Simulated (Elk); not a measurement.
# Collinear magnetic orders of NiI2 with Elk, part 2 of 2

Does NiI2 prefer parallel or opposed moments, or none?

Elk 11.2.3 (patched build); PBE with U = 6.00 eV on Ni d; all-electron APW+lo, Dirac cores, scalar-relativistic bands.

So far. Step 2 (Order 1, typed as ferro +): After 37 cycles the largest moment stands at 1.59 μB.

The database entry behind the starting cell differs from later determinations by our own check (c about 0.7 % short), so it need not match the best structure at ambient conditions.

## (3) Start 2: antiferro q=(0,0,1/2) +-

An opposed order shows whether the pairs that it reverses prefer unlike signs.

The cell is doubled to 6 atoms to hold this order. Its mesh is chosen so that both cells sample the same points.

Input file elk.in:

```
tasks
  0

xctype
  20

rgkmax
  7.0

nempty
  8

swidth
  0.001837

reducebf
  0.6

epsengy
  1e-05

maxscl
  100

lmaxi
  3

lmaxo
  10

lmaxapw
  10

spinpol
  .true.

sppath
  './'

avec
  3.68780053221 2.12915262994 12.39030429053
  -3.68780053221 2.12915262994 12.39030429053
  0.00000000000 -8.51661051977 24.78060858105

atoms
  2
  'Ni.in'
  2
  0.0000000000 0.0000000000 0.0000000000   0.000000 0.000000 -0.200000
  0.0000000000 0.0000000000 0.5000000000   0.000000 0.000000 0.200000
  'I.in'
  4
  0.2500000000 0.2500000000 0.1250000000   0.000000 0.000000 0.000000
  0.2500000000 0.2500000000 0.6250000000   0.000000 0.000000 0.000000
  0.7500000000 0.7500000000 0.3750000000   0.000000 0.000000 0.000000
  0.7500000000 0.7500000000 0.8750000000   0.000000 0.000000 0.000000

ngridk
  8 8 4

dft+u
  1 1
  1 2 0.220496 0.000000
```

Command:

```bash
$ OMP_NUM_THREADS=16 elk
```

Numbers of over 12 decimals in the logs are rounded to 6 here.

What it wrote:

```text
Warning(init1): few empty states an atom for a second variation :    8.000000000
 they are its basis, with spin, DFT+U, afieldc (12 by default), in Hartree-Fock and RDMFT; 30 and more for pressures
Warning(linengy): could not find 2 linearisation energies in s.c. loop 7
Warning(gndstate): core states of species 1 leak from the muffin-tin :   0.2658326760E-03
Warning(gndstate): core states of species 2 leak from the muffin-tin :   0.2003607491E-03

--- INFO.OUT ---
┌─────────────────────────┐
│ Elk code version 11.2.3 │
└─────────────────────────┘

All units are atomic (Hartree, Bohr, etc.)

┌─────────────────────────────────────────────────┐
│ Ground-state run starting from atomic densities │
└─────────────────────────────────────────────────┘

Lattice vectors :
   3.687800532       2.129152630       12.39030429
  -3.687800532       2.129152630       12.39030429
   0.000000000      -8.516610520       24.78060858

Species : 1 (Ni)
 parameters loaded from : Ni.in
 name : nickel
 nuclear charge    :   -28.00000000
 electronic charge :    28.00000000
 atomic mass :    106991.5231
 muffin-tin radius :    2.400000000
 number of radial points in muffin-tin :    993
 inner part over the whole radius :   0.9944305101E-02
 number on inner part of muffin-tin    :    701
 approximate nuclear radius :   0.7325707712E-04
 number of mesh points to nuclear radius :    335
 atomic positions (lattice), magnetic fields (Cartesian) :
  1 :   0.00000000  0.00000000  0.00000000    0.00000000  0.00000000 -0.20000000
  2 :   0.00000000  0.00000000  0.50000000    0.00000000  0.00000000  0.20000000

Species : 2 (I)
 parameters loaded from : I.in
 name : iodine
 nuclear charge    :   -53.00000000
 electronic charge :    53.00000000
 atomic mass :    231332.6972
 muffin-tin radius :    2.600000000
 number of radial points in muffin-tin :   1193
 inner part over the whole radius :   0.9964907323E-02
 number on inner part of muffin-tin    :    851
 approximate nuclear radius :   0.9002358621E-04
 number of mesh points to nuclear radius :    431
 atomic positions (lattice), magnetic fields (Cartesian) :
  1 :   0.25000000  0.25000000  0.12500000    0.00000000  0.00000000  0.00000000
  2 :   0.25000000  0.25000000 -0.37500000    0.00000000  0.00000000  0.00000000
  3 :  -0.25000000 -0.25000000  0.37500000    0.00000000  0.00000000  0.00000000
  4 :  -0.25000000 -0.25000000 -0.12500000    0.00000000  0.00000000  0.00000000

Total number of atoms per unit cell :    6
Total muffin-tin volume :    410.3003781
 ratio of muffin-tin to unit cell volume :   0.3514507553

Spin treatment :
 spin-polarised
 global magnetic field (Cartesian) :    0.000000000       0.000000000       0.000000000
 collinear magnetisation in z-direction

Number of Bravais lattice symmetries :    4
Number of crystal symmetries         :    8
Crystal has inversion symmetry
Real symmetric eigensolver will be used

k-point grid :      8     8     4
k-point offset :    0.000000000       0.000000000       0.000000000
k-point set is reduced with full crystal symmetry group
Total number of k-points :       78

Muffin-tin radius times maximum |G+k| :    7.000000000
 using average radius
Maximum |G+k| for APW functions       :    2.763157895
Maximum (1/2)|G+k|²                   :    3.817520776
Maximum |G| for potential and density :    12.00000000
Constant for pseudocharge density :    8
 order of it for each species :   15  15
 order of it for pair densities of each species (exact exchange by exxq0 0: 19) :    8  10
Radial integration step length :    1

G-vector grid sizes :     54    54   105
Number of G-vectors :    34005

Maximum angular momentum used for
 APW functions            :   10
 outer part of muffin-tin :   10
 inner part of muffin-tin :    3

Number of empty states         :     48
Total number of valence states :    198
Total number of core states    :    168

Third-order local-orbitals added for an l without core states : T
Total number of local-orbitals :    104

Exchange-correlation functional :     20     0     0
 Perdew-Burke-Ernzerhof, Phys. Rev. Lett. 77, 3865 (1996)
 gradient requirement :    1
 generalised gradient approximation (GGA)

DFT+U calculation
 fully localised limit (FLL)
 see Phys. Rev. B 52, R5467 (1995)
 species : 1 (Ni), l = 2, U =   0.22049600, J =   0.00000000

Smearing type :    3
 Fermi-Dirac
Smearing width :   0.1837000000E-02
Effective electronic temperature (K) :    580.0787206

Mixing type :    3
 Broyden mixing, J. Phys. A: Math. Gen. 17, L317 (1984)

Kohn-Sham potential initialised from atomic data

┌──────────────────────────────┐
│ Self-consistent loop started │
└──────────────────────────────┘

┌─────────────────┐
│ Loop number : 1 │
└─────────────────┘

Energies :
 Fermi                       :     0.18850471976343E-01
 sum of occupied eigenvalues :     -19139.348970171
 electron kinetic            :      33282.306624206
 core electron kinetic       :      32197.199306968
 Coulomb                     :     -63946.277583252
 Coulomb potential           :     -51251.643996793
 nuclear-nuclear             :     -2985.3028308607
 electron-nuclear            :     -70725.053014917
 Hartree                     :      9764.0782625256
 Madelung                    :     -38320.455584855
 xc potential                :     -1169.9271335298
 xc effective B-field        :    -0.27625876200417E-01
 external B-field            :      0.000000
 exchange                    :     -841.02787107224
 correlation                 :     -14.160907996058
 DFT+U                       :      1.817142
 electron entropic           :    -0.14900343241960E-02
 total energy                :     -31517.344086225
 (external B-field energy excluded from total)

Density of states at Fermi energy :    130.5383453
 (states/Hartree/unit cell)

Estimated indirect band gap :   0.5761334980E-04
 from k-point 16 to k-point 63
Estimated direct band gap   :   0.1577808773E-02
 at k-point 30

Charges :
 core                        :    168.0000000
 valence                     :    100.0000000
 interstitial                :    10.34622633
 muffin-tins (core leakage)
  species : 1 (Ni)
   atom 1                    :    27.78517887     (  0.2566656208E-03)
   atom 2                    :    27.78517887     (  0.2566656208E-03)
  species : 2 (I)
   atom 1                    :    50.52085398     (  0.2022358332E-03)
   atom 2                    :    50.52085398     (  0.2022358332E-03)
   atom 3                    :    50.52085398     (  0.2022358332E-03)
   atom 4                    :    50.52085398     (  0.2022358332E-03)
 total in muffin-tins        :    257.6537737
 total calculated charge     :    267.9986732
 total charge                :    268.0000000
 error                       :   0.1326784970E-02

Moments :
 interstitial                :  -0.1235295580E-15
 muffin-tins
  species : 1 (Ni)
   atom 1                    :   0.6611714841
   atom 2                    :  -0.6611714841
  species : 2 (I)
   atom 1                    :   0.5956504974E-01
   atom 2                    :  -0.5956504974E-01
   atom 3                    :  -0.5956504974E-01
   atom 4                    :   0.5956504974E-01
 total in muffin-tins        :  -0.1249000903E-15
 total moment                :  -0.2484296483E-15

[... earlier loops left out ...]

┌──────────────────┐
│ Loop number : 35 │
└──────────────────┘

Energies :
 Fermi                       :     0.175777
 sum of occupied eigenvalues :     -19104.743504751
 electron kinetic            :      33270.855433250
 core electron kinetic       :      32195.708363611
 Coulomb                     :     -63936.368216397
 Coulomb potential           :     -51261.668040371
 nuclear-nuclear             :     -2985.3028308607
 electron-nuclear            :     -70694.461170452
 Hartree                     :      9743.3957849153
 Madelung                    :     -38305.534196211
 xc potential                :     -1113.7531330341
 xc effective B-field        :    -0.177765
 external B-field            :      0.000000
 exchange                    :     -839.77611411419
 correlation                 :     -14.127226780088
 DFT+U                       :      1.659593
 electron entropic           :    -0.13650422658413E-08
 total energy                :     -31517.756530720
 (external B-field energy excluded from total)

Density of states at Fermi energy :   0.2229684507E-04
 (states/Hartree/unit cell)

Estimated indirect band gap :   0.5798723969E-01
 from k-point 48 to k-point 62
Estimated direct band gap   :   0.6247583159E-01
 at k-point 78

Charges :
 core                        :    168.0000000
 valence                     :    100.0000000
 interstitial                :    10.52409411
 muffin-tins (core leakage)
  species : 1 (Ni)
   atom 1                    :    26.81919729     (  0.2658326760E-03)
   atom 2                    :    26.81919729     (  0.2658326760E-03)
  species : 2 (I)
   atom 1                    :    50.95937783     (  0.2003607491E-03)
   atom 2                    :    50.95937783     (  0.2003607491E-03)
   atom 3                    :    50.95937783     (  0.2003607491E-03)
   atom 4                    :    50.95937783     (  0.2003607491E-03)
 total in muffin-tins        :    257.4759059
 total calculated charge     :    267.9986611
 total charge                :    268.0000000
 error                       :   0.1338878346E-02

Moments :
 interstitial                :   0.3598380689E-16
 muffin-tins
  species : 1 (Ni)
   atom 1                    :   -1.590917708
   atom 2                    :    1.590917708
  species : 2 (I)
   atom 1                    :  -0.4605997586E-01
   atom 2                    :   0.4605997586E-01
   atom 3                    :   0.4605997586E-01
   atom 4                    :  -0.4605997586E-01
 total in muffin-tins        :   0.2289834988E-15
 total moment                :   0.2649673057E-15

┌──────────────────────────────┐
│ Self-consistent loop stopped │
└──────────────────────────────┘

Warning : core states of species 1 leak from the muffin-tin :   0.2658326760E-03

Warning : core states of species 2 leak from the muffin-tin :   0.2003607491E-03

Wrote STATE.OUT
```

Elapsed: 30 min, on 16 threads of Arm Neoverse V2, shared host; peak memory 3.7 GiB; 6 h of CPU time.

Spin moment in the muffin-tin sphere by atom:

| atom | spin moment in the muffin-tin sphere (μB) |
| --- | --- |
| Ni1 | -1.59 |
| Ni2 | 1.59 |
| I3 | -0.05 |
| I4 | 0.05 |
| I5 | 0.05 |
| I6 | -0.05 |

This step gave:

| Quantity | Value |
| --- | --- |
| density of states at the Fermi level | 8.19e-7 states/eV/cell |
| moment between the spheres | 0 μB |
| magnetization | 0 μB |
| final state | antiferromagnetic |

The seeded moments ended reversed as a whole, which leaves the pattern as it was.

It lies 1.58 meV a seeded atom over the first start, and its largest moment is 1.59 μB against 1.59 μB.

## (4) Start 3: no spin polarisation

A run without seeds gives the energy of the state without moments.

Input file elk.in:

```
tasks
  0

xctype
  20

rgkmax
  7.0

nempty
  8

swidth
  0.001837

epsengy
  1e-05

maxscl
  100

lmaxi
  3

lmaxo
  10

lmaxapw
  10

sppath
  './'

avec
  3.68780053221 2.12915262994 12.39030429053
  -3.68780053221 2.12915262994 12.39030429053
  0.00000000000 -4.25830525989 12.39030429053

atoms
  2
  'Ni.in'
  1
  0.0000000000 0.0000000000 0.0000000000   0.000000 0.000000 0.000000
  'I.in'
  2
  0.2500000000 0.2500000000 0.2500000000   0.000000 0.000000 0.000000
  0.7500000000 0.7500000000 0.7500000000   0.000000 0.000000 0.000000

ngridk
  8 8 8

dft+u
  1 1
  1 2 0.220496 0.000000
```

Command:

```bash
$ OMP_NUM_THREADS=16 elk
```

What it wrote:

```text
Warning(init1): few empty states an atom for a second variation :    8.000000000
 they are its basis, with spin, DFT+U, afieldc (12 by default), in Hartree-Fock and RDMFT; 30 and more for pressures
Warning(gndstate): core states of species 1 leak from the muffin-tin :   0.2866294532E-03
Warning(gndstate): core states of species 2 leak from the muffin-tin :   0.1983151861E-03

--- INFO.OUT ---
┌─────────────────────────┐
│ Elk code version 11.2.3 │
└─────────────────────────┘

All units are atomic (Hartree, Bohr, etc.)

[...]
species : 2 (I)
   atom 1                    :    50.86679482     (  0.1983151861E-03)
   atom 2                    :    50.86679482     (  0.1983151861E-03)
 total in muffin-tins        :    128.7912567
 total calculated charge     :    133.9993135
 total charge                :    134.0000000
 error                       :   0.6864762216E-03

┌──────────────────────────────┐
│ Self-consistent loop stopped │
└──────────────────────────────┘

Warning : core states of species 1 leak from the muffin-tin :   0.2866294532E-03

Warning : core states of species 2 leak from the muffin-tin :   0.1983151861E-03

Wrote STATE.OUT

[key lines of the parts left out:]
total energy                :     -15758.815268974
```

Run time: 69 s. Hardware: 16 threads; peak memory 1.3 GiB.

This step gave:

```
density of states at the Fermi level : 5.789 states/eV/cell
final state                          : non-magnetic (no spin polarisation)
```

It lies 1716 meV a seeded atom over the first start.

## (5) Energies of the orders

These are free energies at a smearing of 0.05 eV, so its entropy term is in the differences. They are divided by the number of seeded atoms, so that cells of unlike size compare. Wavevectors q in the names are fractions of the reciprocal vectors of the first run's cell.

Orders:

| start | final state | typed order kept | energy over the lowest (meV a seeded atom) | largest sphere moment (μB) | net moment (μB a primitive cell) | DOS at the Fermi level (states/eV a primitive cell) | mesh matched | CPU time (s) |
| --- | --- | --- | --- | --- | --- | --- | --- | --- |
| ferro + | ferromagnetic | yes | 0 | 1.592 | 2 | 0 | yes | 4253 |
| antiferro q=(0,0,1/2) +- | antiferromagnetic | yes | 1.581 | 1.591 | 0 | 0 | yes | 21497 |
| no spin polarisation | non-magnetic | - | 1716 | 0 | 0 | 5.789 | yes | 746.2 |

## (6) Outcome

```json
{
  "lowest state found": "ferromagnetic (typed ferro +)",
  "largest site moment": "1.59 μB",
  "next state": "antiferromagnetic, 1.58 meV a seeded atom higher",
  "run without spin seeds, over the lowest": "1716 meV a seeded atom"
}
```

**Reading.** The lowest state found is ferromagnetic, reached from the start ferro +, with moments up to 1.59 μB. The two lowest states lie so close that the mesh, the functional or spin–orbit coupling could swap them. Under a U a spinless open shell is left with part-filled orbitals, which the U penalises, so its energy is no clean measure of what the moments gain. This is the lowest of 3 finished starts, no proof of the ground state. A linearisation energy was not found in some loops, which can move the energies.

[Logs and program files are shortened in this print: banners, set-up blocks, solver, clock and traceback lines can be left out without a mark of their own.]

[Logs are printed without paths, hosts, clocks, repeated set-up lines and the standing remarks that a program may print on its own settings, such as how far it seeks lower states.]

[Hosts, paths, dates, database ids (printed as entryN), source tags and the programs' standing remarks are cut or masked in the printed files.]

[Where a cell is said to come from a database of computed structures, the database is the Materials Project.]
